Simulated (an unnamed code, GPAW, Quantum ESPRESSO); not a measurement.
# Monolayer T-VS2: surface electronic structure, part 6 of 9

Wanted: the bands by layer, the work function or ionisation potential, and valence spectra of monolayer T-VS2.

unnamed code, Quantum ESPRESSO 7.5 and GPAW 26.7.0; DFT, LDA, plane-wave PAW, default files, scalar-relativistic (the session's first sound run).

So far, work function, upper face (eV): step 3 (relaxing the atoms, LDA) 5.69; step 4 (bands by layer, LDA) 5.66; step 5 (with spin–orbit coupling, LDA spin-orbit) 5.66; step 7 (Quantum ESPRESSO: planar potential) 5.67.

### 9. Quantum ESPRESSO: bands

Level of this step: DFT, LDA, plane waves, ultrasoft GBRV pseudopotentials, scalar-relativistic (Quantum ESPRESSO).

The bands are solved at chosen points on the fixed potential, and their plane-wave coefficients give each state's share by layer.

Input file bands.in:

```
&control
  calculation = 'bands'
  prefix = 'pes'
  outdir = './tmp'
  pseudo_dir = './pp'
  verbosity = 'high'
/
&system
  ibrav = 0
  nat = 3
  ntyp = 2
  ecutwfc = 40.0
  ecutrho = 200.0
  occupations = 'smearing'
  nbnd = 21
  smearing = 'fd'
  degauss = 0.00367
  nspin = 2
  starting_magnetization(2) = 0.154
/
&electrons
  conv_thr = 1.8e-08
  mixing_beta = 0.3
  electron_maxstep = 120
  mixing_mode = 'local-TF'
  diago_full_acc = .true.
/
ATOMIC_SPECIES
S 32.0600 s_lda_v1.4.uspp.F.UPF
V 50.9415 v_lda_v1.4.uspp.F.UPF
CELL_PARAMETERS angstrom
 3.050420035 0.000000000 -0.000000000
 -1.525210017 2.641741242 0.000000000
 -0.000000000 -0.000000000 17.840477926
ATOMIC_POSITIONS crystal
S 0.333333333 0.666666667 0.582484523
V -0.000000000 0.000000000 0.500000000
S 0.666666667 0.333333333 0.417515477
K_POINTS crystal
48
 0.33333333 0.33333333 0.00000000 1
 0.31666667 0.31666667 0.00000000 1
 0.30000000 0.30000000 0.00000000 1
 0.28333333 0.28333333 0.00000000 1
 0.26666667 0.26666667 0.00000000 1
 0.25000000 0.25000000 0.00000000 1
 ! [... 40 more points ...]
 0.36666667 0.26666667 0.00000000 1
 0.35000000 0.30000000 0.00000000 1
```

Command:

```sh
OMP_NUM_THREADS=1 mpirun -n 4 pw.x -nk 4 -in bands.in > bands.out
```

What it wrote:

```text
[banner, memory and clock lines left out]
Program PWSCF v.7.5 starts

          URL

     Atomic positions and unit cell read from directory:
     ./tmp/pes.save/

     Message from routine setup:
     using ibrav=0 with symmetry is DISCOURAGED, use correct ibrav instead

     G-vector sticks info

     bravais-lattice index     =            0
     lattice parameter (alat)  =       5.7645  a.u.
     unit-cell volume          =     970.1815 (a.u.)^3
     number of atoms/cell      =            3
     number of atomic types    =            2
     number of electrons       =        25.00
     number of Kohn-Sham states=           21
     kinetic-energy cutoff     =      40.0000  Ry
     charge density cutoff     =     200.0000  Ry
     Exchange-correlation=  SLA  PZ   NOGX NOGC
                           (   1   1   0   0   0   0   0)

     celldm(1)=   5.764458  celldm(2)=   0.000000  celldm(3)=   0.000000
     celldm(4)=   0.000000  celldm(5)=   0.000000  celldm(6)=   0.000000

     crystal axes: (cart. coord. in units of alat)
               a(1) = (   1.000000   0.000000  -0.000000 )
               a(2) = (  -0.500000   0.866025   0.000000 )
               a(3) = (  -0.000000  -0.000000   5.848532 )

     reciprocal axes: (cart. coord. in units 2 pi/alat)
               b(1) = (  1.000000  0.577350  0.000000 )
               b(2) = (  0.000000  1.154701  0.000000 )
               b(3) = (  0.000000  0.000000  0.170983 )

     PseudoPot. # 1 for S  read from file:
     ./pp/s_lda_v1.4.uspp.F.UPF
     Pseudo is Ultrasoft + core correction, Zval =  6.0
     Generated by new atomic code, or converted to UPF format
     Using radial grid of  907 points,  6 beta functions with:
                l(1) =   0
                l(2) =   0
                l(3) =   1
                l(4) =   1
                l(5) =   2
                l(6) =   2
     Q(r) pseudized with  8 coefficients,  rinner =    1.300   1.300   1.300
                                                       1.300   1.300

     PseudoPot. # 2 for V  read from file:
     ./pp/v_lda_v1.4.uspp.F.UPF
     Pseudo is Ultrasoft + core correction, Zval = 13.0
     Generated by new atomic code, or converted to UPF format
     Using radial grid of  853 points,  6 beta functions with:
                l(1) =   0
                l(2) =   0
                l(3) =   1
                l(4) =   1
                l(5) =   2
                l(6) =   2
     Q(r) pseudized with  8 coefficients,  rinner =    1.100   1.100   1.100
                                                       1.100   1.100

     atomic species   valence    mass     pseudopotential
     S                 6.00    32.06000     S ( 1.00)
     V                13.00    50.94150     V ( 1.00)

     Starting magnetic structure
     atomic species   magnetization
     S               0.000
     V               0.154

     12 Sym. Ops., with inversion, found

                                    s                        frac. trans.

      isym =  1     identity

 cryst.   s( 1) = (     1          0          0      )
                  (     0          1          0      )
                  (     0          0          1      )

 cart.    s( 1) = (  1.0000000 -0.0000000  0.0000000 )
                  (  0.0000000  1.0000000  0.0000000 )
                  (  0.0000000  0.0000000  1.0000000 )

      isym =  2     180 deg rotation - cart. axis [1,0,0]

 cryst.   s( 2) = (     1          0          0      )
                  (    -1         -1          0      )
                  (     0          0         -1      )

 cart.    s( 2) = (  1.0000000 -0.0000000  0.0000000 )
                  (  0.0000000 -1.0000000  0.0000000 )
                  (  0.0000000  0.0000000 -1.0000000 )

      isym =  3     120 deg rotation - cryst. axis [0,0,1]

 cryst.   s( 3) = (     0          1          0      )
                  (    -1         -1          0      )
                  (     0          0          1      )

 cart.    s( 3) = ( -0.5000000 -0.8660254  0.0000000 )
                  (  0.8660254 -0.5000000  0.0000000 )
                  (  0.0000000  0.0000000  1.0000000 )

      isym =  4     120 deg rotation - cryst. axis [0,0,-1]

 cryst.   s( 4) = (    -1         -1          0      )
                  (     1          0          0      )
                  (     0          0          1      )

 cart.    s( 4) = ( -0.5000000  0.8660254  0.0000000 )
                  ( -0.8660254 -0.5000000  0.0000000 )
                  (  0.0000000  0.0000000  1.0000000 )

      isym =  5     180 deg rotation - cryst. axis [0,1,0]

 cryst.   s( 5) = (    -1         -1          0      )
[...]
cart.    s( 5) = ( -0.5000000 -0.8660254  0.0000000 )
[...]
isym =  6     180 deg rotation - cryst. axis [1,1,0]

 cryst.   s( 6) = (     0          1          0      )
[...]
cart.    s( 6) = ( -0.5000000  0.8660254  0.0000000 )
[...]
isym =  7     inversion

 cryst.   s( 7) = (    -1          0          0      )
[...]
cart.    s( 7) = ( -1.0000000  0.0000000  0.0000000 )
[...]
isym =  8     inv. 180 deg rotation - cart. axis [1,0,0]

 cryst.   s( 8) = (    -1          0          0      )
[...]
cart.    s( 8) = ( -1.0000000  0.0000000  0.0000000 )
[...]
isym =  9     inv. 120 deg rotation - cryst. axis [0,0,1]

 cryst.   s( 9) = (     0         -1          0      )
[...]
cart.    s( 9) = (  0.5000000  0.8660254  0.0000000 )
[...]
isym = 10     inv. 120 deg rotation - cryst. axis [0,0,-1]

 cryst.   s(10) = (     1          1          0      )
[...]
cart.    s(10) = (  0.5000000 -0.8660254  0.0000000 )
[...]
isym = 11     inv. 180 deg rotation - cryst. axis [0,1,0]

 cryst.   s(11) = (     1          1          0      )
                  (     0         -1          0      )
                  (     0          0          1      )

 cart.    s(11) = (  0.5000000  0.8660254  0.0000000 )
                  (  0.8660254 -0.5000000  0.0000000 )
                  (  0.0000000  0.0000000  1.0000000 )

      isym = 12     inv. 180 deg rotation - cryst. axis [1,1,0]

 cryst.   s(12) = (     0         -1          0      )
                  (    -1          0          0      )
                  (     0          0          1      )

 cart.    s(12) = (  0.5000000 -0.8660254  0.0000000 )
                  ( -0.8660254 -0.5000000  0.0000000 )
                  (  0.0000000  0.0000000  1.0000000 )

   Cartesian axes

     site n.     atom                  positions (alat units)
[...]
k(   45) = (   0.4000000   0.2000000   0.0000000), wk =   0.0208333
        k(   46) = (   0.3833333   0.2333333   0.0000000), wk =   0.0208333
        k(   47) = (   0.3666667   0.2666667   0.0000000), wk =   0.0208333
        k(   48) = (   0.3500000   0.3000000   0.0000000), wk =   0.0208333

     Dense  grid:    46189 G-vectors     FFT dimensions: (  25,  25, 160)

     Smooth grid:    33237 G-vectors     FFT dimensions: (  24,  24, 135)

     Generating pointlists ...
     new r_m :   0.3104 (alat units)  1.7890 (a.u.) for type    1
     new r_m :   0.3104 (alat units)  1.7890 (a.u.) for type    2

     The potential is recalculated from file :
     ./tmp/pes.save/charge-density

     negative rho (up, down):  1.085E-03 1.057E-03
     Starting wfcs are   18 randomized atomic wfcs +    3 random wfcs

     Band Structure Calculation
     Davidson diagonalization with overlap

     Computing kpt #:     1  of    24 on this pool

     Computing kpt #:     2  of    24 on this pool

     Computing kpt #:     3  of    24 on this pool

     Computing kpt #:     4  of    24 on this pool

     Computing kpt #:     5  of    24 on this pool

     Computing kpt #:     6  of    24 on this pool

     Computing kpt #:     7  of    24 on this pool

     Computing kpt #:     8  of    24 on this pool

     Computing kpt #:     9  of    24 on this pool

     Computing kpt #:    10  of    24 on this pool

     Computing kpt #:    11  of    24 on this pool

     Computing kpt #:    12  of    24 on this pool

     Computing kpt #:    13  of    24 on this pool

     Computing kpt #:    14  of    24 on this pool

     Computing kpt #:    15  of    24 on this pool

     Computing kpt #:    16  of    24 on this pool

     Computing kpt #:    17  of    24 on this pool

     Computing kpt #:    18  of    24 on this pool

     Computing kpt #:    19  of    24 on this pool

     Computing kpt #:    20  of    24 on this pool

     Computing kpt #:    21  of    24 on this pool

     Computing kpt #:    22  of    24 on this pool

     Computing kpt #:    23  of    24 on this pool

     Computing kpt #:    24  of    24 on this pool

     ethr =  7.20E-11,  avg # of iterations = 59.0

     End of band structure calculation

 ------ SPIN UP ------------

          k = 0.3333 0.5774 0.0000 (  4134 PWs)   bands (ev):

   -64.2914 -38.6355 -38.6355 -38.4277 -12.4796 -12.4796  -5.6885  -5.6885
    -5.5036  -4.0831  -3.4388  -3.4388   0.7301   0.7301   0.8298   2.7061
     2.7061   6.7314   7.8456   7.8456   8.8262

          k = 0.3167 0.5485 0.0000 (  4128 PWs)   bands (ev):

   -64.2916 -38.6468 -38.6229 -38.4279 -12.5026 -12.4808  -5.8239  -5.7058
    -5.3084  -4.0828  -3.4319  -3.4276   0.6620   0.6832   0.9438   2.4965
     2.9189   6.7447   7.7096   7.8660   8.9852

          k = 0.3000 0.5196 0.0000 (  4128 PWs)   bands (ev):

   -64.2920 -38.6556 -38.6100 -38.4286 -12.5406 -12.5207  -5.9519  -5.7189
    -5.0310  -4.0786  -3.4593  -3.3539   0.5936   0.6040   1.0845   2.2961
     3.1263   6.7895   7.4556   7.9158   9.3167

          k = 0.2833 0.4907 0.0000 (  4128 PWs)   bands (ev):

   -64.2927 -38.6615 -38.5970 -38.4298 -12.6034 -12.5946  -6.0001  -5.7220
    -4.7421  -4.0589  -3.5263  -3.2300   0.5048   0.5570   1.1971   2.1235
     3.3067   6.8670   7.2189   7.9806   9.5563

          k = 0.2667 0.4619 0.0000 (  4148 PWs)   bands (ev):

   -64.2937 -38.6640 -38.5842 -38.4315 -12.7287 -12.6644  -5.9634  -5.7103
    -4.4534  -4.0120  -3.6315  -3.0701   0.4119   0.5200   1.2739   1.9954
     3.4388   6.9721   7.0465   8.0310   9.1736

          k = 0.2500 0.4330 0.0000 (  4146 PWs)   bands (ev):

   -64.2950 -38.6630 -38.5715 -38.4337 -12.8920 -12.7491  -5.8444  -5.6803
    -4.1876  -3.9313  -3.7561  -2.8856   0.3070   0.4915   1.3181   1.9186
     3.5058   6.9518   7.0871   8.0098   8.8889

          k = 0.2333 0.4041 0.0000 (  4146 PWs)   bands (ev):

   -64.2967 -38.6584 -38.5593 -38.4365 -13.0859 -12.8467  -5.6504  -5.6294
    -4.0859  -3.8145  -3.7600  -2.6855   0.1870   0.4704   1.3410   1.8867
     3.5023   6.9196   7.1561   7.9141   8.6693

          k = 0.2167 0.3753 0.0000 (  4152 PWs)   bands (ev):

   -64.2987 -38.6504 -38.5476 -38.4398 -13.3016 -12.9545  -5.5560  -5.3906
    -4.2428  -3.6624  -3.5485  -2.4782   0.0573   0.4567   1.3481   1.8926
     3.4366   6.9029   7.0624   7.9130   8.3772

          k = 0.2000 0.3464 0.0000 (  4146 PWs)   bands (ev):

[...]
3.3252   6.8113   6.8359   7.9432   8.1664

          k = 0.1833 0.3175 0.0000 (  4150 PWs)   bands (ev):

[...]
3.1859   6.5090   6.6810   7.6312   8.3883

          k = 0.1667 0.2887 0.0000 (  4138 PWs)   bands (ev):

[...]
3.0336   6.2051   6.4564   7.3018   8.3531

          k = 0.1500 0.2598 0.0000 (  4142 PWs)   bands (ev):

[...]
2.8820   5.9168   6.2007   6.9962   8.1904

          k = 0.1333 0.2309 0.0000 (  4142 PWs)   bands (ev):

[...]
2.7462   5.6514   5.9423   6.7192   7.9854

          k = 0.1167 0.2021 0.0000 (  4136 PWs)   bands (ev):

[...]
2.6872   5.4121   5.6974   6.4724   7.7666

          k = 0.1000 0.1732 0.0000 (  4138 PWs)   bands (ev):

[...]
2.8706   5.2006   5.4752   6.2563   7.5532

          k = 0.0833 0.1443 0.0000 (  4141 PWs)   bands (ev):

[...]
3.0391   5.0179   5.2810   6.0708   7.3548

[...]
------ SPIN DOWN ----------

[...]
k = 0.4667 0.3464 0.0000 (  4160 PWs)   bands (ev):

[...]
3.6091   5.7240   6.2417   7.3308   8.2842

          k = 0.4500 0.3753 0.0000 (  4146 PWs)   bands (ev):

[...]
3.5768   5.9370   6.3817   7.7761   8.4768

          k = 0.4333 0.4041 0.0000 (  4144 PWs)   bands (ev):

[...]
3.5274   6.1835   6.5202   8.3306   8.6423

          k = 0.4167 0.4330 0.0000 (  4134 PWs)   bands (ev):

[...]
3.4568   6.4584   6.6324   8.5478   8.9307

          k = 0.4000 0.4619 0.0000 (  4128 PWs)   bands (ev):

   -64.3157 -38.7002 -38.5982 -38.4548 -12.7048 -12.4967  -6.5144  -5.6845
    -4.3462  -3.9652  -3.4867  -3.0586  -0.0046   0.9443   1.1793   2.2409
     3.3607   6.7076   6.7586   8.3126   9.4020

          k = 0.3833 0.4907 0.0000 (  4136 PWs)   bands (ev):

   -64.3152 -38.6905 -38.6132 -38.4540 -12.6317 -12.4818  -6.3226  -5.6715
    -4.6432  -4.0311  -3.5381  -3.1789   0.1866   0.9173   1.0867   2.2461
     3.2356   6.7443   7.0781   8.0959   9.5263

          k = 0.3667 0.5196 0.0000 (  4140 PWs)   bands (ev):

   -64.3148 -38.6799 -38.6284 -38.4533 -12.5645 -12.4723  -6.1079  -5.6690
    -4.9838  -4.0689  -3.5155  -3.2977   0.3765   0.8606   0.9864   2.3396
     3.0801   6.7485   7.4036   7.9434   9.3034

          k = 0.3500 0.5485 0.0000 (  4146 PWs)   bands (ev):

   -64.3145 -38.6684 -38.6430 -38.4528 -12.5113 -12.4711  -5.8765  -5.6771
    -5.3027  -4.0833  -3.4754  -3.3935   0.5615   0.7882   0.8839   2.4978
     2.8973   6.7356   7.6978   7.8617   8.9845

     XML data file, pseudopotentials, collected wavefunctions

```

A(k,E), total, spin up over k along the path and E. Zero: Fermi level.

Values in eV⁻¹, 12 rows by 16 columns, each cell a mean:
```
1.32 0.70 0.54 1.16 1.51 0.66 0.18 0.36 1.00 1.06 0.78 0.26 0.21 0.70 0.99 1.34
0.67 1.34 1.52 1.01 0.52 0.33 0.20 0.26 0.61 0.87 1.01 1.15 1.14 1.19 1.22 0.64
2.34 1.89 1.40 1.25 1.63 1.79 1.90 1.85 1.53 1.28 1.07 0.88 0.85 0.86 1.25 2.34
0.18 0.28 0.75 1.02 1.03 1.44 2.69 2.10 1.09 0.63 0.26 0.20 0.20 0.76 0.71 0.19
0.08 0.09 0.14 0.42 1.03 1.55 0.46 1.04 1.41 1.49 1.73 1.77 1.67 0.43 0.10 0.08
0.12 0.19 0.82 1.09 1.83 1.19 0.54 0.90 1.54 1.17 0.97 0.45 0.52 0.85 0.19 0.12
1.60 1.37 1.32 1.74 1.22 1.23 2.35 1.68 1.22 1.39 1.25 1.70 1.67 1.62 1.73 1.59
1.39 2.10 1.76 0.88 0.63 0.86 0.26 0.59 0.82 0.72 0.59 1.03 1.12 1.49 1.83 1.41
1.00 0.73 1.19 1.92 0.87 0.14 0.08 0.10 0.38 1.49 1.64 0.44 0.28 0.28 0.59 1.01
2.03 1.74 1.09 0.31 0.76 0.83 0.63 0.74 0.88 0.51 0.92 1.09 0.93 0.94 1.16 1.99
0.15 0.15 0.08 0.05 0.07 0.18 0.39 0.27 0.10 0.06 0.09 0.72 0.89 0.92 0.75 0.17
0.05 0.04 0.03 0.03 0.03 0.03 0.04 0.03 0.03 0.03 0.03 0.07 0.17 0.13 0.07 0.05
```
Columns: k along the path (Å⁻¹) from 0 to 3.25; rows upwards: E (eV) from -7.7 to 3.28.

Peaks of A(k,E) at the labelled points: for each region the eleven nearest the zero at most, each over 6 % of that point's highest, and the highest may be left out; weight and spread sum the levels within three half widths or 0.3 eV, so near peaks share levels. Peaks of the spectral function, the first 40 of 50 rows:

```tsv
point	weight on	E (eV)	A (1/eV)	weight near the peak	rms spread of levels (eV)
K	total	-5.22	10.35	6	0.087
K	total	-3.62	4.809	2	0.001
K	total	-2.98	8.754	4	0.003
K	total	1.2	11.77	6	0.046
K	total	3.16	8.547	4	0.006
K	top	-5.22	2.915	1.732	0.089
K	top	-3.62	1.79	0.771	0.001
K	top	-2.98	2.455	1.112	0.003
K	top	1.18	1.46	0.705	0.032
K	top	3.16	1.551	0.728	0.006
K	middle	-5.22	1.671	0.882	0.073
K	middle	-2.98	2.46	1.15	0.003
K	middle	1.2	6.997	3.597	0.047
K	middle	3.16	3.92	1.831	0.006
Γ	total	-5.86	4.27	2	0.003
Γ	total	-2.64	9.804	6	0.111
Γ	total	0	12.92	6	0.012
Γ	total	0.94	8.851	4	0
Γ	top	-5.86	1.035	0.486	0.003
Γ	top	-2.64	1.63	1.181	0.117
Γ	top	-2.44	1.68	1.181	0.117
Γ	top	0	1.313	0.581	0.012
Γ	top	0.94	3.177	1.477	0
Γ	middle	-5.86	1.628	0.763	0.003
Γ	middle	-2.66	4.074	2.069	0.073
Γ	middle	0	6.956	3.285	0.011
Γ	middle	0.92	0.494	0.144	0
M	total	-6.62	4.331	2	0.002
M	total	-5.34	4.379	2	0.001
M	total	-3.76	4.517	2	0.003
M	total	-2.94	4.757	2	0.004
M	total	-2.42	4.721	2	0.001
M	total	-0.94	8.595	4	0.006
M	total	1.34	4.572	2	0.01
M	total	1.9	4.552	2	0.011
M	top	-6.62	1.231	0.568	0.002
M	top	-5.34	1.54	0.709	0.001
M	top	-3.76	1.111	0.49	0.003
M	top	-2.94	1.08	0.44	0.004
M	top	-2.42	1.387	0.602	0.001
```

Levels are drawn here with a half width of 0.15 eV, so heights of A(k,E) don't compare between steps with other widths.

[end of part 6 of 9]

[Logs are printed without paths, hosts, clocks, repeated set-up lines and the standing remarks that a program may print on its own settings, such as how far it seeks lower states.]

[Hosts, paths, dates, database ids (printed as entryN), source tags and the programs' standing remarks are cut or masked in the printed files.]

[Maps of the electrostatic potential energy from the unnamed code leave out the sawtooth potential of an applied field or a dipole correction, so their vacuum need not be flat; work functions include it.]
